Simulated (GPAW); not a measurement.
# O K edge of Ag2O3 (Pn-3m): cell size and cost

How large a supercell does the O K edge of Ag2O3 (Pn-3m) need, and what does it cost? The absorber has 4 Ag at 2.12 Å (tetrahedral, site symmetry -42m).

The runs were made apart and are set side by side; the one with the holes farthest apart serves as the reference. All curves get a further Gaussian of 1.5 eV full width, so that line shapes and meshes matter less.

## Step 1: Cost and result by level

| run | hole distance (Å) | k mesh | core time | raw zero (eV) | zero less the added terms (eV) | r.m.s. from the reference after the best shift (%) |
| --- | --- | --- | --- | --- | --- | --- |
| GPAW PBE, 10 atoms | 4.9 | 6×6×6 | 6.8 min | 536.9 | 528.0 | 4 |
| GPAW PBE, 20 atoms | 6.9 | 4×4×4 | 27 min | 536.9 | 528.0 | - |

Times are from shared hosts. The zero: total-energy differences, less 8.9 eV, the free-atom term for the hole's spin; uncertain by a few eV.

```
E (eV)  GPAW PBE, 10 atoms  GPAW PBE, 20 atoms
 -2.00                0.02                0.03
 -1.25                0.26                0.31
 -0.50                1.10                1.25
  0.25                1.76                1.88
  1.00                1.04                1.06
  1.75                0.24                0.23
  2.50                0.08                0.07
  3.25                0.24                0.23
  4.00                0.58                0.58
  4.75                0.78                0.82
  5.50                0.60                0.66
  6.25                0.55                0.55
  7.00                0.97                0.92
  7.75                1.54                1.45
  8.50                1.72                1.67
  9.25                1.40                1.43
 10.00                0.95                1.01
 10.75                0.74                0.78
 11.50                0.77                0.80
 12.25                0.91                0.92
 13.00                1.07                1.06
 13.75                1.21                1.18
 14.50                1.33                1.30
 15.25                1.46                1.44
 16.00                1.52                1.51
 16.75                1.42                1.41
 17.50                1.21                1.20
 18.25                1.00                1.00
 19.00                0.88                0.88
 19.75                0.82                0.82
 20.50                0.77                0.78
 21.25                0.79                0.80
 22.00                0.91                0.92
 22.75                1.09                1.10
 23.50                1.27                1.27
 24.25                1.37                1.36
 25.00                1.39                1.36
 25.75                1.32                1.28
 26.50                1.19                1.16
 27.25                1.03                1.01
 28.00                0.87                0.86
 28.75                0.73                0.73
 29.50                0.63                0.64
 30.25                0.58                0.58
 31.00                0.56                0.57
 31.75                0.58                0.59
```

## Step 2: Reading

The smallest cell differs from the reference by 4 % r.m.s. after a shift of 0.0 eV at 0.25 of its cost, so it already gives the shape. Its highest intensity below 16 eV lies at 0.2 eV against 0.2 eV. Whether the reference itself is converged wasn't tested.

 Lifetime broadening is put in by hand, and intensities beyond about 20 eV depend on it. Meshes are coarse enough for small ripples in Ag2O3 (Pn-3m). No gap over 0.35 eV is found on the unit cell's mesh (right for a metal, a fault of the functional for a small-gap or correlated insulator) in Ag2O3 (Pn-3m) and Ag2O3 (Pn-3m). Some cells keep the holes under 6.5 Å apart, so shapes are probably not fully converged. The structures are entries of the Crystallography Open Database, used as given.

Wall times in the study that this comes from, which may hold more runs than are used here (GPAW, PBE, Ag2O3, cutoff 500 eV), all on 4 MPI ranks of Arm Neoverse V2, shared host:

| run | atoms | k-mesh | spectrum's k-mesh | empty bands | core hole | runs | wall time |
| --- | --- | --- | --- | --- | --- | --- | --- |
| SCF | 10 | 5×5×5 | – | – | – | 3 | 21 to 22 s each |
| SCF | 20 | 4×4×4 | – | – | – | 1 | 2.1 min |
| core-level spectrum | 20 | 4×4×4 | 4×4×4 | 143 | XCH | 1 | 6.9 min |
| core-level spectrum | 10 | 5×5×5 | 6×6×6 | 73 | XCH | 1 | 1.7 min |

[Logs are printed without paths, hosts, clocks, repeated set-up lines and the standing remarks that a program may print on its own settings, such as how far it seeks lower states.]

[Hosts, paths, dates, database ids (printed as entryN), source tags and the programs' standing remarks are cut or masked in the printed files.]
